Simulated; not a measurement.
# CsPbI2Br (P4/mmm): band gap by G0W0 on PBE, part 2 of 2

Aim: the quasiparticle gap of CsPbI2Br (P4/mmm), starting from PBE.

PBE, then G0W0 on it, plane waves, PAW. Known limits of the many-body steps: finite bands, screening cutoff and k mesh; no spin-orbit coupling in G0W0.

So far. Step 2 (The PBE band structure): Over mesh and path the gap is 1.470 eV, direct, at k = (0.500, 0.500, 0.500).

In doubt: masses and optical values from hybrid runs of this build are listed as unsure (in some of the runs), which bears on the screening that GW takes from such a start.

## Step 3: One-shot GW

G0W0 replaces the xc potential by a self-energy built once from the orbitals of the start. Levels are corrected in the window of bands that the input names, at points of the mesh.

This step: G0W0 on PBE, plane waves, PAW; PAW set soft_1.

input.yaml reads:

```yaml
crystal:
  lattice:
    - [6.375296, 0.0, 0.0]
    - [0.0, 6.375296, 0.0]
    - [0.0, 0.0, 5.96222]
  atoms:
    - { symbol: Cs, position: [0.5, 0.5, 0.5] }
    - { symbol: Pb, position: [0.0, 0.0, 0.0] }
    - { symbol: I, position: [0.0, 0.5, 0.0] }
    - { symbol: I, position: [0.5, 0.0, 0.0] }
    - { symbol: Br, position: [0.0, 0.0, 0.5] }
kpoints:
  mp_grid: { grid: [4, 4, 4] }
hamiltonian:
  xc: pbe
  pseudopotentials: { kind: paw, paw: { folder: soft_1 } }
scf:
  occupations: { method: fixed }
gw:
  n_empty_bands: 1010
  ecut_chi: 150.0
  qp_bands: [v2, c2]
  qp_kpoints: band_edges
  screening: { model: contour_deformation }
```

On the command line:

```console
> dft run input.yaml --threads 2 --pin off --max-ram 92160MiB --backend cuda --events-out ev --progress --plain --runs-dir out --devices 1 --max-vram 13GiB
```

Numbers of over 12 decimals in the logs are rounded to 6 here.

The program printed:

```text
GPUs: using 1 of 1 available (devices: 1).
[...]
GPU FFT provider: cuFFT
GPU libraries: cuBLAS 13.8.2, cuFFT 12.4.0, cuSOLVER 12.3.4
Crystal: 5 atoms, lattice volume = 242.331 Å³
Basis set: ecut = 420 eV, 4695 PW (Γ)
Bands: 39, of which v1, the nominal top of the filled ones, is band 32 counted from 1 (31 counted from 0)
Symmetry: 16 space group operations
[...]
k-points: 18 of 64
[...]
GPU buffer pool allocated for 81000 grid points (all kernels)
[...]
SCF iter   1: F=—  HF=-35395.667878 eV  |F-HF|=—  |Δ(HF+E_count)|=         —  Δρ=1.89e-2  dr2=2.42e0  ethr=3.10e-3  ⟨swp⟩=5.5  Hψ=2572  notcnv=0  defer=73
[...]
SCF iter   8: F=-35394.494324 eV  HF=-35394.494323 eV  |F-HF|=7.03e-8  |Δ(HF+E_count)|=   1.52e-6  Δρ=4.81e-6  dr2=6.59e-8  ethr=1.56e-10  ⟨swp⟩=13.9  Hψ=4188  notcnv=0
SCF 1 converged in 8 iterations: F = -35394.494324 eV  dr2 = 6.59e-8
[...]
NSCF: frozen V_eff on 18 k-points
the band table was solved once the SCF had ended and its energy, with any forces and stress, was formed, with the checks that follow a solve (3091 applications of the Hamiltonian). They found nothing against the state; the energy, forces and stress were not computed again (output.eigenvalues in the input reference)
[...]
G₀W₀ screening: q 1/18
[... further progress lines ...]
SCF converged after 8 iterations
Free energy (F): -35394.494324 eV
[...]
Internal energy: -35394.494324 eV  (E = F + TS)
E sigma→0 (E₀):  -35394.494324 eV
Fermi energy:    3.690427 eV
[...]
--- Band table (eV; the first three rows and the last of 18) ---
  k-point 0: bands = [... 28 lower, 2.3743, 2.3880, 2.4144, 2.4144, 6.8355, 7.7222, 8.1266, 8.3196, ... 3 higher]
  k-point 1: bands = [... 28 lower, 2.2603, 2.2860, 2.3719, 2.3719, 7.4548, 7.8590, 8.1637, 8.5445, ... 3 higher]
  k-point 2: bands = [... 28 lower, 2.1912, 2.3319, 2.3319, 2.5231, 6.2434, 8.5647, 8.5772, 8.8794, ... 3 higher]
  k-point 17: bands = [... 28 lower, 2.6859, 2.6859, 2.8301, 3.6904, 5.1606, 5.1606, 5.3401, 7.8631, ... 3 higher]
--- G₀W₀: contour deformation, 7 samples at zero and on the imaginary axis and 2 off it, 64 q-points, 1010 empty bands' worth ---
  eigenvalues of the whole cell's RPA ε∞ on this k-mesh (on a slab, of 1 + 4πα/V) = 5.1723, 6.8529, 6.8529; static W/v taken at q = 0 is 0.160218
  bands read: the sum over 1042 bands ends inside a degenerate multiplet in 1 slot, whose members it reads at an even weight; the widest, k=2: bands 1042 to 1043 (counted from 1) at 1/2 each
  gw.qp_kpoints: band_edges: 7 of 18 stored k-points solved, in 1 pass; an edge of the gap read off the rows below is read off those points alone
    valence top: of the k-points left out ik 7 came nearest to being solved in a further pass, in band 32 (counted from 1, as in the quasiparticle table): it holds the edge there only if its correction is more favourable than any solved in that band by at least 0.843 eV; those differ by 0.308 eV
    conduction bottom: of the k-points left out ik 7 came nearest to being solved in a further pass, in band 33 (counted from 1, as in the quasiparticle table): it holds the edge there only if its correction is more favourable than any solved in that band by at least 0.573 eV; those differ by 0.052 eV
    ik  band        ε_KS         Σx   Σc(E_QP)       V_xc       Z   E_QP_lin       E_QP  E_QP is
     0    31      2.4144   -17.1440     2.0338   -13.9987  0.7369     1.2553     1.3029  root
     0    32      2.4144   -17.1440     2.0338   -13.9987  0.7369     1.2553     1.3029  root
     0    33      6.8355    -3.5747    -3.2363    -6.9382  0.8128     6.9630     6.9627  root
     0    34      7.7222    -3.2001    -3.2164    -6.6509  0.8096     7.9578     7.9566  root
     8    31      2.6603   -18.2172     2.2422   -14.8291  0.7354     1.4646     1.5144  root
     8    32      3.1932   -17.9397     0.9729   -16.1116  0.7567     2.3185     2.3380  root
     8    33      5.5786    -8.6948    -3.2998   -12.1726  0.7733     5.7572     5.7566  root
     8    34      5.8372    -8.5765    -3.4210   -12.2127  0.7729     6.0535     6.0525  root
    13    31      2.6002   -17.3289     2.0556   -14.1361  0.7386     1.4136     1.4629  root
    13    32      2.8949   -17.1149     1.0173   -15.2238  0.7553     1.9995     2.0211  root
    13    33      5.5923    -8.8457    -3.2769   -12.2986  0.7727     5.7689     5.7683  root
    13    34      7.0734    -9.1381    -3.7063   -13.0650  0.7516     7.2956     7.2940  root
    14    31      2.6725   -18.2093     2.2285   -14.8355  0.7358     1.4776     1.5272  root
    14    32      3.2723   -17.7519     0.8551   -16.0624  0.7584     2.4199     2.4379  root
    14    33      5.3841    -8.5622    -3.2473   -11.9750  0.7758     5.5502     5.5497  root
    14    34      5.5962    -8.3156    -3.3412   -11.8545  0.7766     5.7948     5.7940  root
    15    31      2.8067   -17.2681     1.9057   -14.2424  0.7431     1.6411     1.6866  root
    15    32      3.1895   -17.1169     0.8154   -15.4444  0.7607     2.3131     2.3324  root
    15    33      5.6016    -8.8528    -3.2728   -12.3046  0.7724     5.7814     5.7807  root
    15    34      5.6016    -8.8528    -3.2728   -12.3046  0.7724     5.7814     5.7807  root
    16    31      2.8184   -17.3013     1.9018   -14.2796  0.7432     1.6532     1.6985  root
    16    32      3.2890   -17.0605     0.7103   -15.5145  0.7622     2.4355     2.4533  root
    16    33      5.3913    -8.6339    -3.2321   -12.0324  0.7754     5.5582     5.5577  root
    16    34      5.3913    -8.6339    -3.2321   -12.0324  0.7754     5.5582     5.5577  root
    17    31      2.8301   -17.3351     1.8977   -14.3177  0.7433     1.6653     1.7105  root
    17    32      3.6904   -17.6692     0.5563   -16.3098  0.7649     2.8720     2.8873  root
    17    33      5.1606    -8.2088    -3.2247   -11.5958  0.7791     5.3234     5.3228  root
    17    34      5.1606    -8.2088    -3.2247   -11.5958  0.7791     5.3234     5.3228  root
```

Elapsed: 2.8 min, on 1 × NVIDIA H100 80GB HBM3 (shared by 6 runs) with 2 threads of AMD EPYC 7R13 (Zen 3), shared host; peak memory 6 GiB; 4.9 min of CPU time.

This step gave:

```
bands summed                                    : 1042
RPA ε∞ on this mesh (eigenvalues)               : 5.172, 6.853, 6.853
plane waves in the screening matrix             : 995
q-points in the mesh                            : 64
G0W0 gap over the corrected points              : 2.436 eV
k of the valence top                            : -0.5, -0.5, -0.5
k of the conduction bottom                      : -0.5, -0.5, -0.5
starting gap on the mesh                        : 1.470 eV
Z at the valence top                            : 0.7649
Z at the conduction bottom                      : 0.7791
least direct G0W0 gap over the corrected points : 2.436 eV
```

Over 7 of 18 irreducible mesh points the G0W0 gap is 2.436 eV, direct, at k = (-0.500, -0.500, -0.500). The PBE gap of this run on the mesh is 1.470 eV. The two states that bound the G0W0 gap lie that far apart at the start, so the correction of the gap is 2.436 − 1.470 = +0.966 eV.

Labels follow the order of the start: v1 is the top filled band, c1 the lowest empty one; levels that stay degenerate share a row, the window can cut a multiplet, doubted levels are not marked in this list, bands outside the window were not corrected, and the list may be a part of the corrected levels. The levels before and after the correction (eV, zero at the valence-band top of each column):

|  | conduction bottom | valence top |
| --- | --- | --- |
| Kohn-Sham | 1.47 | 0.00 |
| G0W0 | 2.44 | 0.00 |

|  | level | occupation | energy (eV) |
| --- | --- | --- | --- |
| Kohn-Sham | (-0.5 -0.5 -0.5) v2 | 2 | -0.860 |
| Kohn-Sham | (-0.5 -0.5 -0.5) v1 | 2 | 0.000 |
| Kohn-Sham | (-0.5 -0.5 -0.5) c1-c2 | 0 | 1.470 |
| G0W0 | (-0.5 -0.5 -0.5) v2 | 2 | -1.177 |
| G0W0 | (-0.5 -0.5 -0.5) v1 | 2 | 0.000 |
| G0W0 | (-0.5 -0.5 -0.5) c1-c2 | 0 | 2.436 |

The parts of the quasiparticle energy for the two states that bound the G0W0 gap, in eV on the run's own scale (QP = start + Σx + Σc − Vxc, with Σc at the quasiparticle energy):

| edge | k | band | start | Σx | Σc | Vxc | Z | QP |
| --- | --- | --- | --- | --- | --- | --- | --- | --- |
| valence top | (-0.500, -0.500, -0.500) | 32 | 3.690 | −17.669 | 0.556 | −16.310 | 0.765 | 2.887 |
| conduction bottom | (-0.500, -0.500, -0.500) | 33 | 5.161 | −8.209 | −3.225 | −11.596 | 0.779 | 5.323 |

## Step 4: Spin-orbit coupling in PBE

This run has two-component orbitals with spin-orbit coupling.

This step: DFT, PBE with spin-orbit coupling, plane waves, PAW; PAW set soft_1.

input.yaml reads:

```yaml
crystal:
  lattice:
    - [6.375296, 0.0, 0.0]
    - [0.0, 6.375296, 0.0]
    - [0.0, 0.0, 5.96222]
  atoms:
    - { symbol: Cs, position: [0.5, 0.5, 0.5] }
    - { symbol: Pb, position: [0.0, 0.0, 0.0] }
    - { symbol: I, position: [0.0, 0.5, 0.0] }
    - { symbol: I, position: [0.5, 0.0, 0.0] }
    - { symbol: Br, position: [0.0, 0.0, 0.5] }
kpoints:
  mp_grid: { grid: [4, 4, 4] }
  band_path:
    path:
      - [0.0, 0.0, 0.0]
      - [0.0, 0.5, 0.0]
      - [0.5, 0.5, 0.0]
      - [0.0, 0.0, 0.5]
      - [0.0, 0.5, 0.5]
      - [0.5, 0.5, 0.5]
    npoints: 1
hamiltonian:
  xc: pbe
  pseudopotentials: { kind: paw_fr, paw: { folder: soft_1 } }
scf:
  occupations: { method: fixed }
  n_extra_bands: 10
magnetization:
  noncollinear: true
  spin_orbit: true
output:
  eigenvalues: true
  forces: true
  stress: true
```

The program printed:

```text
[...]
GPUs: using 1 of 1 available (devices: 1).
[...]
non-collinear run that drives no moment, with spin-orbit: no starting moment large enough to seed its density (crystal.atoms[].spin), no starting occupations that ask for one, no magnetisation constraint and no magnetic field, so the semilocal B_xc is pinned to zero
[...]
GPU FFT provider: cuFFT
GPU libraries: cuBLAS 13.8.2, cuFFT 12.4.0, cuSOLVER 12.3.4
Crystal: 5 atoms, lattice volume = 242.331 Å³
Basis set: ecut = 420 eV, 4695 PW (Γ), exchange–correlation on 90×90×80 points (8 copies of the dense FFT grid, shifted against one another)
Bands: 74, of which v1, the nominal top of the filled ones, is band 64 counted from 1 (63 counted from 0)
Symmetry: 16 space group operations + 16 with time reversal
[...]
k-points: 18 of 64
Projection manifold: j_resolved (fully-relativistic pseudo-atomic orbitals)
[...]
GPU buffer pool allocated for 81000 grid points (all kernels)
[...]
SCF iter   1: F=—  HF=-35444.871318 eV  |F-HF|=—  |Δ(HF+E_count)|=         —  Δρ=1.87e-2  dr2=2.30e0  dr2_m=0.00e0 (ungated)  ethr=3.10e-3  |M|=0.00e0 ∫|m|=0.00e0 μB  |m|>n=0.0e0 m-floor=0.0e0 τ_xc=0.0e0  β_m=0.30  ⟨swp⟩=10.2  Hψ=3063  notcnv=0  defer=118
[...]
spin=Noncollinear: Resta preconditioning applied to the charge; magnetization (m_x, m_y, m_z) channels mix plain (no charge-response kernel on spin).
SCF iter   2: F=—  HF=-35444.357077 eV  |F-HF|=—  |Δ(HF+E_count)|=   5.14e-1  Δρ=1.32e-2  dr2=1.31e0  dr2_m=0.00e0 (ungated)  ethr=3.10e-3  |M|=0.00e0 ∫|m|=0.00e0 μB  |m|>n=0.0e0 m-floor=0.0e0 τ_xc=0.0e0  β_m=0.65  ⟨swp⟩=4.3  Hψ=905  notcnv=0  defer=116
[...]
SCF iter   9: F=-35443.742820 eV  HF=-35443.742820 eV  |F-HF|=1.58e-8  |Δ(HF+E_count)|=   1.56e-7  Δρ=1.23e-6  dr2=5.99e-9  dr2_m=0.00e0 (ungated)  ethr=1.56e-10  |M|=0.00e0 ∫|m|=0.00e0 μB  |m|>n=0.0e0 m-floor=0.0e0 τ_xc=0.0e0  ⟨swp⟩=23.1  Hψ=4365  notcnv=0
SCF 1 converged in 9 iterations: F = -35443.742820 eV  dr2 = 5.99e-9
[...]
SCF converged after 9 iterations
Magnetization: |M| = 0.0000 μB,  M = (+0.0000, +0.0000, +0.0000) μB
Absolute magnetization: 0.0000 μB (∫|m|)
  site 0: m = (+0.0000, +0.0000, +0.0000) μB, |m| = 0.0000 μB  (R = 1.80 Å)
  site 1: m = (+0.0000, +0.0000, +0.0000) μB, |m| = 0.0000 μB  (R = 1.23 Å)
  site 2: m = (+0.0000, +0.0000, +0.0000) μB, |m| = 0.0000 μB  (R = 1.31 Å)
  site 3: m = (+0.0000, +0.0000, +0.0000) μB, |m| = 0.0000 μB  (R = 1.31 Å)
  site 4: m = (+0.0000, +0.0000, +0.0000) μB, |m| = 0.0000 μB  (R = 1.23 Å)
Free energy (F): -35443.742820 eV
[...]
Internal energy: -35443.742820 eV  (E = F + TS)
E sigma→0 (E₀):  -35443.742820 eV
Fermi energy:    3.828047 eV
[...]
--- Stress (GPa, compression-positive) ---
        0.337027       0.000000       0.000000
        0.000000       0.337027       0.000000
        0.000000       0.000000       0.279852
  P = ⅓ Tr σ = 0.3180 GPa (3.180 kbar)
--- Band table (eV; the first three rows and the last of 18) ---
  k-point 0: bands = [... 60 lower, 2.6678, 2.6678, 2.7032, 2.7032, 6.8190, 6.8190, 7.7009, 7.7009, ... 6 higher]
  k-point 1: bands = [... 60 lower, 2.5480, 2.5480, 2.6451, 2.6451, 7.3282, 7.3282, 7.4498, 7.4498, ... 6 higher]
  k-point 2: bands = [... 60 lower, 2.5887, 2.5887, 2.5950, 2.5950, 5.9958, 5.9958, 8.4209, 8.4209, ... 6 higher]
  k-point 17: bands = [... 60 lower, 3.0047, 3.0047, 3.8280, 3.8280, 4.1055, 4.1055, 5.6406, 5.6406, ... 6 higher]
```

Run time: 10 s. Hardware: 1 × NVIDIA H100 80GB HBM3 (shared by 6 runs) with 2 threads; peak memory 1.1 GiB.

This step gave:

```
pressure             : 0.3180 GPa
gap                  : 0.2775 eV
valence top at       : A
conduction bottom at : A
least direct gap     : 0.2775 eV
```

Over mesh and listed points the gap is 0.277 eV, direct, at k = (0.500, 0.500, 0.500). PBE+SOC against PBE: 0.277 − 1.470 = −1.193 eV. The runs also differ in occupations, so how much of this comes from spin-orbit coupling alone is not known. The spin-orbit run sees mesh and listed points alone, so its gap is an upper bound: the coupling can move an edge off these points, and the change over the zone, its sign included where it is small, is not known. The order of the bands was not checked, so with a gap cut this far they may have crossed.

## Step 5: Side by side

Each gap is the least one over the points named; times are wall times on shared hosts, not benchmarks. A G0W0 time includes the run's own self-consistent start. Runs with listed points see these and the mesh alone, so an edge that moves elsewhere is missed. Rows marked * are further runs, not shown as steps, whose inputs differ from the G0W0 step on the same start in the columns given; solver thresholds can differ too. Symmetry makes (0.500, 0.500, 0.500) and (-0.500, -0.500, -0.500) one point.

| level | mesh | files, cutoff | bands summed, screening | points | gap (eV) | valence top | conduction bottom | least direct gap (eV) | time |
| --- | --- | --- | --- | --- | --- | --- | --- | --- | --- |
| PBE | 4×4×4 | soft_1 PAW, 420 eV | - | mesh and path | 1.470 | (0.500, 0.500, 0.500) | (0.500, 0.500, 0.500) | 1.470 | 11 s |
| PBE+SOC | 4×4×4 | soft_1 PAW, 420 eV | - | mesh and listed points | 0.277 | (0.500, 0.500, 0.500) | (0.500, 0.500, 0.500) | 0.277 | 10 s |
| G0W0@PBE* | 4×4×4 | soft_1 PAW, 420 eV | 198, 45 eV | 10 of 18 irreducible mesh points | 2.139 | (-0.500, -0.500, -0.500) | (-0.500, -0.500, -0.500) | 2.139 | 32 s |
| G0W0@PBE* | 4×4×4 | soft_1 PAW, 420 eV | 501, 90 eV | 7 of 18 irreducible mesh points | 2.301 | (-0.500, -0.500, -0.500) | (-0.500, -0.500, -0.500) | 2.301 | 53 s |
| G0W0@PBE | 4×4×4 | soft_1 PAW, 420 eV | 1042, 150 eV | 7 of 18 irreducible mesh points | 2.436 | (-0.500, -0.500, -0.500) | (-0.500, -0.500, -0.500) | 2.436 | 2.8 min |
| G0W0@PBE* | 2×2×2 | soft_1 PAW, 420 eV | 501, 90 eV | all 6 irreducible mesh points | 2.210 | (-0.500, -0.500, -0.500) | (-0.500, -0.500, -0.500) | 2.210 | 12 s |
| G0W0@PBE* | 4×4×4 | soft_1 PAW, 420 eV | 1042, 150 eV, plasmon pole | 7 of 18 irreducible mesh points | 2.353 | (-0.500, -0.500, -0.500) | (-0.500, -0.500, -0.500) | 2.353 | 98 s |

## Step 6: Results

| Quantity | Value |
| --- | --- |
| PBE gap over mesh and path | 1.470 eV, direct, at k = (0.500, 0.500, 0.500) |
| G0W0@PBE gap over 7 of 18 irreducible mesh points | 2.436 eV, direct, at k = (-0.500, -0.500, -0.500) |
| PBE+SOC gap over mesh and listed points | 0.277 eV |
| GW settings | 4×4×4 mesh, 1010 empty bands, screening to 150 eV, PAW set soft_1 files |
| known limits | finite bands, screening cutoff and k mesh; no spin-orbit coupling in G0W0 |

In words: Over 7 of 18 irreducible mesh points the G0W0 gap is 2.436 eV, direct, at k = (-0.500, -0.500, -0.500). The PBE gap of this run on the mesh is 1.470 eV. The two states that bound the G0W0 gap lie that far apart at the start, so the correction of the gap is 2.436 − 1.470 = +0.966 eV. The valence state moves by 2.887 − 3.690 = −0.803 eV and the conduction state by 5.323 − 5.161 = +0.162 eV, on the run's own scale; with 198 bands the edge states move by −0.083 and +0.585 eV, so the split between the edges depends on the bands and cutoff. Both edges that PBE shows over mesh and path lie at k points where levels were corrected. Levels at other points were not corrected, so a lower G0W0 gap elsewhere in the zone is not ruled out. From 198 bands and 45 eV to 1042 bands and 150 eV the gap moves by 2.436 − 2.139 = +0.297 eV (rung by rung 2.139, 2.301, 2.436 eV); bands and screening cutoff rise together, so their parts are not told apart. A line in one over the bands through the two highest rungs gives 2.436 + (2.436 − 2.301) × 501 / (1042 − 501) = 2.561 eV, and through the pair below 2.301 + (2.301 − 2.139) × 198 / (501 − 198) = 2.407 eV. The two differ by 0.154 eV, not under the 0.030 eV asked, so the law does not hold well over these rungs and the limit is not known. With the 2×2×2 mesh in place of the 4×4×4 mesh and all else as in the G0W0@PBE row with 501 bands, the gap differs by 2.210 − 2.301 = −0.091 eV, and that of the start by 1.396 − 1.470 = −0.074 eV. With the plasmon pole model in place of the contour deformation model and all else as in the G0W0@PBE row with 1042 bands, the gap differs by 2.353 − 2.436 = −0.083 eV. G0W0 on other starts in this series, not shown as steps and not all at these settings: 2.765 eV on HSE06 (4×4×4, soft_1 PAW, 1042 bands, 150 eV) and 2.400 eV on PBEsol (4×4×4, soft_1 PAW, 1042 bands, 150 eV). PBE+SOC against PBE: 0.277 − 1.470 = −1.193 eV. The runs also differ in occupations, so how much of this comes from spin-orbit coupling alone is not known. The spin-orbit run sees mesh and listed points alone, so its gap is an upper bound: the coupling can move an edge off these points, and the change over the zone, its sign included where it is small, is not known. The order of the bands was not checked, so with a gap cut this far they may have crossed. What spin-orbit coupling does to the G0W0 levels was not computed, so no sum with the G0W0 gap is formed. The G0W0 runs are scalar-relativistic. G0W0@PBE runs of this series with other atomic data on the same mesh, not shown as steps, give 2.422 eV (hard PAW, 680 eV, 1539 bands, screening to 195 eV); where bands and cutoffs differ too, the part of the files is not isolated.

[Paths, hosts, dates, memory and timing lines, banners, echoed tables and standing remarks are left out of the program output.]

[Logs are printed without paths, hosts, clocks, repeated set-up lines and the standing remarks that a program may print on its own settings, such as how far it seeks lower states.]

[Runs of the session that timed out or met a known fault of the program may be left out.]

[Cells called generated may have been cut or substituted from an entry of the Crystallography Open Database or the Materials Project.]

[Hosts, paths, dates, database ids (printed as entryN), source tags and the programs' standing remarks are cut or masked in the printed files.]

[Where an RPA ε∞ is given, it is that of the G0W0 mesh and is not shown converged in it. Names of k-points follow the symmetry that the program found, which can be lower than the space group named. Band edges on a path are those of the sampled points; other points can move an edge, and change direct to indirect where valleys lie close.]

[Hybrid gaps are those of their k-mesh and are not shown converged in it.]
